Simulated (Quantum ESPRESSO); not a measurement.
# Grüneisen parameters and expansion of BeS (F-43m), part 3 of 8

Aim: how the vibrations of BeS shift with volume, and the expansion that follows.

What experiment has found for this phase:
- heat capacity C_P per formula unit 34.2 J/mol/K and bulk modulus 105 GPa near room temperature (given in “High-Throughput Prediction of Finite-Temperature Properties using the Quasi-Harmonic Approximation”, 2016, arXiv:1603.06924)

Quantum ESPRESSO 7.5; DFT LDA, scalar-relativistic, plane waves, GBRV ultrasoft pseudopotentials.

So far. Step 2 (Probe on a coarse mesh): The start is under -3.2 GPa at this level and looks like an insulator or semiconductor on this mesh. Step 3 (Relaxation): After the last step pw.x solved the final cell once more on a basis chosen for it, which moves the energy without moving the atoms.

The database entry behind the starting cell differs from later determinations by our own check (0.1 to 0.3 % short, probably kX units), so it need not match the best structure at ambient conditions.

## (4) Self-consistent run

A tight ground state at this cell gives the energy of this member; its pressure is the stress at this cutoff, which can carry an offset from the finite basis.

Input file scf.in:

```
 &control
    calculation='scf',
    prefix='x',
    outdir='./tmp',
    pseudo_dir='./pseudo',
    tprnfor=.true.,
    tstress=.true.,
 /
 &system
    ibrav=0,
    nat=2,
    ntyp=2,
    ecutwfc=45.0,
    ecutrho=270.0,
    occupations='fixed',
    nbnd=7,
 /
 &electrons
    conv_thr=1.0d-12,
    mixing_beta=0.7,
    electron_maxstep=100,
 /
ATOMIC_SPECIES
 Be      9.0122  Be.upf
 S      32.0600  S.upf
CELL_PARAMETERS angstrom
     0.000000000    2.398370032    2.398370032
     2.398370032    0.000000000    2.398370032
     2.398370032    2.398370032    0.000000000
ATOMIC_POSITIONS crystal
 Be     0.000000000   0.000000000   0.000000000
 S      0.250000000   0.250000000   0.250000000
K_POINTS automatic
 8 8 8 0 0 0
```

Command:

```sh
$ OMP_NUM_THREADS=1 mpirun -n 8 pw.x -nk 8 -in scf.in > scf.out
```

Output:

```text
[banner, memory and clock lines left out]
Program PWSCF v.7.5

     Message from routine setup:
     using ibrav=0 with symmetry is DISCOURAGED, use correct ibrav instead

     G-vector sticks info

     bravais-lattice index     =            0
     lattice parameter (alat)  =       6.4096  a.u.
     unit-cell volume          =     186.1981 (a.u.)^3
     number of atoms/cell      =            2
     number of atomic types    =            2
     number of electrons       =        10.00
     number of Kohn-Sham states=            7
     kinetic-energy cutoff     =      45.0000  Ry
     charge density cutoff     =     270.0000  Ry
     scf convergence threshold =      1.0E-12
     mixing beta               =       0.7000
     number of iterations used =            8  plain     mixing
     Exchange-correlation=  SLA  PZ   NOGX NOGC
                           (   1   1   0   0   0   0   0)

     celldm(1)=   6.409587  celldm(2)=   0.000000  celldm(3)=   0.000000
     celldm(4)=   0.000000  celldm(5)=   0.000000  celldm(6)=   0.000000

     crystal axes: (cart. coord. in units of alat)
               a(1) = (   0.000000   0.707107   0.707107 )
               a(2) = (   0.707107   0.000000   0.707107 )
               a(3) = (   0.707107   0.707107   0.000000 )

     reciprocal axes: (cart. coord. in units 2 pi/alat)
               b(1) = ( -0.707107  0.707107  0.707107 )
               b(2) = (  0.707107 -0.707107  0.707107 )
               b(3) = (  0.707107  0.707107 -0.707107 )

     PseudoPot. # 1 for Be read from file:
     ./pseudo/Be.upf
     Pseudo is Ultrasoft, Zval =  4.0
     Using radial grid of  769 points,  6 beta functions with:
                l(1) =   0
                l(2) =   0
                l(3) =   0
                l(4) =   1
                l(5) =   1
                l(6) =   2
     Q(r) pseudized with 10 coefficients,  rinner =    1.000   1.000   1.000
                                                       1.000   1.000

     PseudoPot. # 2 for S  read from file:
     ./pseudo/S.upf
     Pseudo is Ultrasoft + core correction, Zval =  6.0
     Using radial grid of  907 points,  6 beta functions with:
                l(1) =   0
                l(2) =   0
                l(3) =   1
                l(4) =   1
                l(5) =   2
                l(6) =   2
     Q(r) pseudized with  8 coefficients,  rinner =    1.300   1.300   1.300
                                                       1.300   1.300

     atomic species   valence    mass     pseudopotential
     Be                4.00     9.01220     Be( 1.00)
     S                 6.00    32.06000     S ( 1.00)

     24 Sym. Ops. (no inversion) found

   Cartesian axes

     site n.     atom                  positions (alat units)
         1        Be     tau(   1) = (   0.0000000   0.0000000   0.0000000  )
         2        S      tau(   2) = (   0.3535534   0.3535534   0.3535534  )

     number of k points=    29
                       cart. coord. in units 2pi/alat
        k(    1) = (   0.0000000   0.0000000   0.0000000), wk =   0.0039062
        k(    2) = (   0.0883883   0.0883883  -0.0883883), wk =   0.0312500
        k(    3) = (   0.1767767   0.1767767  -0.1767767), wk =   0.0312500
        k(    4) = (   0.2651650   0.2651650  -0.2651650), wk =   0.0312500
        k(    5) = (  -0.3535534  -0.3535534   0.3535534), wk =   0.0156250
        k(    6) = (   0.1767767   0.0000000   0.0000000), wk =   0.0234375
        k(    7) = (   0.2651650   0.0883883  -0.0883883), wk =   0.0937500
        k(    8) = (   0.3535534   0.1767767  -0.1767767), wk =   0.0937500
        k(    9) = (  -0.2651650  -0.4419417   0.4419417), wk =   0.0937500
        k(   10) = (  -0.1767767  -0.3535534   0.3535534), wk =   0.0937500
        k(   11) = (  -0.0883883  -0.2651650   0.2651650), wk =   0.0937500
        k(   12) = (   0.0000000  -0.1767767   0.1767767), wk =   0.0468750
        k(   13) = (   0.3535534   0.0000000   0.0000000), wk =   0.0234375
        k(   14) = (   0.4419417   0.0883883  -0.0883883), wk =   0.0937500
        k(   15) = (  -0.1767767  -0.5303301   0.5303301), wk =   0.0937500
        k(   16) = (  -0.0883883  -0.4419417   0.4419417), wk =   0.0937500
[...]
k(   22) = (   0.3535534   0.1767767   0.0000000), wk =   0.0937500
        k(   23) = (  -0.2651650  -0.4419417   0.6187184), wk =   0.1875000
        k(   24) = (  -0.1767767  -0.3535534   0.5303301), wk =   0.0937500
        k(   25) = (  -0.1767767  -0.5303301   0.7071068), wk =   0.0937500
        k(   26) = (  -0.0883883  -0.4419417   0.6187184), wk =   0.1875000
        k(   27) = (   0.0000000  -0.3535534   0.5303301), wk =   0.0937500
        k(   28) = (  -0.7071068   0.1767767  -0.0000000), wk =   0.0468750
        k(   29) = (  -0.7071068   0.3535534   0.0000000), wk =   0.0234375

     Dense  grid:    13851 G-vectors     FFT dimensions: (  36,  36,  36)

     Smooth grid:     7631 G-vectors     FFT dimensions: (  27,  27,  27)

     Initial potential from superposition of free atoms

     starting charge       9.9998, renormalised to      10.0000
     Starting wfcs are    9 randomized atomic wfcs

     per-process dynamical memory:    16.7 Mb

     Self-consistent Calculation

     iteration #  1     ecut=    45.00 Ry     beta= 0.70
     Davidson diagonalization with overlap
     ethr =  1.00E-02,  avg # of iterations =  4.1

     Threshold (ethr) on eigenvalues was too large:
     Diagonalizing with lowered threshold

     Davidson diagonalization with overlap
     ethr =  4.47E-04,  avg # of iterations =  2.2

     total energy              =     -52.24528341 Ry
     estimated scf accuracy    <       0.04625604 Ry

     iteration #  2     ecut=    45.00 Ry     beta= 0.70
     Davidson diagonalization with overlap
     ethr =  4.63E-04,  avg # of iterations =  2.0

     total energy              =     -52.24944228 Ry
     estimated scf accuracy    <       0.00189847 Ry

     iteration #  3     ecut=    45.00 Ry     beta= 0.70
     Davidson diagonalization with overlap
     ethr =  1.90E-05,  avg # of iterations =  6.4

     total energy              =     -52.24999781 Ry
     estimated scf accuracy    <       0.00004287 Ry

     iteration #  4     ecut=    45.00 Ry     beta= 0.70
     Davidson diagonalization with overlap
     ethr =  4.29E-07,  avg # of iterations =  7.1

     total energy              =     -52.25005100 Ry
     estimated scf accuracy    <       0.00000252 Ry

     iteration #  5     ecut=    45.00 Ry     beta= 0.70
     Davidson diagonalization with overlap
     ethr =  2.52E-08,  avg # of iterations =  3.9

     total energy              =     -52.25005212 Ry
     estimated scf accuracy    <       0.00000003 Ry

     iteration #  6     ecut=    45.00 Ry     beta= 0.70
     Davidson diagonalization with overlap
     ethr =  2.73E-10,  avg # of iterations =  7.0

     total energy              =     -52.25005221 Ry
     estimated scf accuracy    <          1.8E-09 Ry

     iteration #  7     ecut=    45.00 Ry     beta= 0.70
     Davidson diagonalization with overlap
     ethr =  1.78E-11,  avg # of iterations =  3.8

     total energy              =     -52.25005221 Ry
     estimated scf accuracy    <          1.8E-10 Ry

     iteration #  8     ecut=    45.00 Ry     beta= 0.70
     Davidson diagonalization with overlap
     ethr =  1.75E-12,  avg # of iterations =  4.1

     total energy              =     -52.25005221 Ry
     estimated scf accuracy    <          3.0E-12 Ry

     iteration #  9     ecut=    45.00 Ry     beta= 0.70
     Davidson diagonalization with overlap
     ethr =  1.00E-13,  avg # of iterations =  4.1

     End of self-consistent calculation

          k = 0.0000 0.0000 0.0000 (   941 PWs)   bands (ev):

   -91.4187  -8.1680   5.7231   5.7231   5.7231  11.2269  11.2269

          k = 0.0884 0.0884-0.0884 (   932 PWs)   bands (ev):

   -91.4187  -7.9819   4.4641   5.5091   5.5091  11.2174  11.5995

          k = 0.1768 0.1768-0.1768 (   941 PWs)   bands (ev):

   -91.4186  -7.4665   2.2722   5.0879   5.0879  11.2131  12.1563

          k = 0.2652 0.2652-0.2652 (   941 PWs)   bands (ev):

   -91.4186  -6.8025   0.4304   4.7524   4.7524  11.1960  12.2051

          k =-0.3536-0.3536 0.3536 (   960 PWs)   bands (ev):

   -91.4186  -6.4500  -0.3335   4.6307   4.6307  11.1846  12.1197

          k = 0.1768 0.0000 0.0000 (   937 PWs)   bands (ev):

   -91.4187  -7.9200   4.7322   5.0898   5.0898  10.7548  12.2254

          k = 0.2652 0.0884-0.0884 (   945 PWs)   bands (ev):

   -91.4187  -7.5132   2.9708   4.5913   4.8228  10.8603  12.5654

          k = 0.3536 0.1768-0.1768 (   956 PWs)   bands (ev):

   -91.4186  -6.8846   1.0723   4.2952   4.3406  11.1179  12.6211

          k =-0.2652-0.4419 0.4419 (   946 PWs)   bands (ev):

   -91.4186  -6.3840  -0.0611   3.9061   4.2972  11.2438  12.5017

          k =-0.1768-0.3536 0.3536 (   948 PWs)   bands (ev):

   -91.4186  -6.5045   0.1897   3.7136   4.5844  11.5297  12.4923

          k =-0.0884-0.2652 0.2652 (   946 PWs)   bands (ev):

   -91.4186  -7.1070   1.6439   3.8608   5.0559  11.7851  12.3902

          k = 0.0000-0.1768 0.1768 (   941 PWs)   bands (ev):

   -91.4187  -7.6849   3.4332   4.4906   5.4806  11.6043  11.7983

          k = 0.3536 0.0000 0.0000 (   950 PWs)   bands (ev):

   -91.4186  -7.2337   2.9101   4.0079   4.0079   9.9690  12.2026

          k = 0.4419 0.0884-0.0884 (   953 PWs)   bands (ev):

   -91.4186  -6.7128   1.6569   3.4333   3.6549   9.9884  11.9851

          k =-0.1768-0.5303 0.5303 (   948 PWs)   bands (ev):

   -91.4186  -6.2023   0.6110   2.6688   3.6450  10.2550  13.3798

          k =-0.0884-0.4419 0.4419 (   953 PWs)   bands (ev):

   -91.4186  -6.1229   0.4780   2.1864   3.9759  10.7058  14.3389

          k = 0.0000-0.3536 0.3536 (   959 PWs)   bands (ev):

[...]
k = 0.5303-0.0000 0.0000 (   954 PWs)   bands (ev):

[...]
k =-0.0884-0.6187 0.6187 (   959 PWs)   bands (ev):

[...]
k = 0.0000-0.5303 0.5303 (   955 PWs)   bands (ev):

[...]
k =-0.7071 0.0000 0.0000 (   950 PWs)   bands (ev):

[...]
k = 0.3536 0.1768 0.0000 (   947 PWs)   bands (ev):

   -91.4186  -7.0436   2.0465   3.4530   4.5367  11.0855  12.8975

          k =-0.2652-0.4419 0.6187 (   945 PWs)   bands (ev):

   -91.4186  -6.4564   0.8165   2.9091   4.0327  11.5571  12.4279

          k =-0.1768-0.3536 0.5303 (   948 PWs)   bands (ev):

   -91.4186  -6.1563   0.2227   2.8202   3.7693  11.6158  12.2495

          k =-0.1768-0.5303 0.7071 (   952 PWs)   bands (ev):

   -91.4186  -6.2466   1.1078   2.6878   3.1597  10.2554  11.8629

          k =-0.0884-0.4419 0.6187 (   949 PWs)   bands (ev):

   -91.4186  -5.9289   0.8691   1.8959   2.9627  10.8972  13.1845

          k = 0.0000-0.3536 0.5303 (   944 PWs)   bands (ev):

   -91.4186  -6.0328   0.9225   1.7459   3.3802  11.5061  13.1951

          k =-0.7071 0.1768-0.0000 (   960 PWs)   bands (ev):

   -91.4186  -5.8419   0.7674   2.4272   2.5049   9.8478  11.5395

          k =-0.7071 0.3536 0.0000 (   952 PWs)   bands (ev):

   -91.4186  -5.8091   1.3560   1.6144   2.1516  12.0453  14.0921

     highest occupied, lowest unoccupied level (ev):     5.7231    8.5469

!    total energy              =     -52.25005221 Ry
     estimated scf accuracy    <          5.8E-13 Ry

     The total energy is the sum of the following terms:
     one-electron contribution =     -16.21402783 Ry
     hartree contribution      =       7.83349018 Ry
     xc contribution           =     -13.32122283 Ry
     ewald contribution        =     -30.54829173 Ry

     convergence has been achieved in   9 iterations

     Forces acting on atoms (cartesian axes, Ry/au):

     atom    1 type  1   force =    -0.00000000   -0.00000000    0.00000000
     atom    2 type  2   force =    -0.00000000    0.00000000   -0.00000000

     Total force =     0.000000     Total SCF correction =     0.000000

     Computing stress (Cartesian axis) and pressure

          total   stress  (Ry/bohr**3)                   (kbar)     P=       -0.11
  -0.00000072  -0.00000000  -0.00000000           -0.11       -0.00       -0.00
  -0.00000000  -0.00000072  -0.00000000           -0.00       -0.11       -0.00
  -0.00000000  -0.00000000  -0.00000072           -0.00       -0.00       -0.11

     XML data file, charge density, pseudopotentials, collected wavefunctions
```

Elapsed: 3.1 s, on 8 MPI ranks of Arm Neoverse N1, shared host.

On a basis chosen for the relaxed cell the pressure is -0.011 GPa, small enough for phonons.

[end of part 3 of 8]

[Logs are printed without paths, hosts, clocks, repeated set-up lines and the standing remarks that a program may print on its own settings, such as how far it seeks lower states.]

[Hosts, paths, dates, database ids (printed as entryN), source tags and the programs' standing remarks are cut or masked in the printed files.]

[A step with changed settings may run another functional than the one named; its input shows which.]

[Of the runs on displaced cells, only some may be shown.]
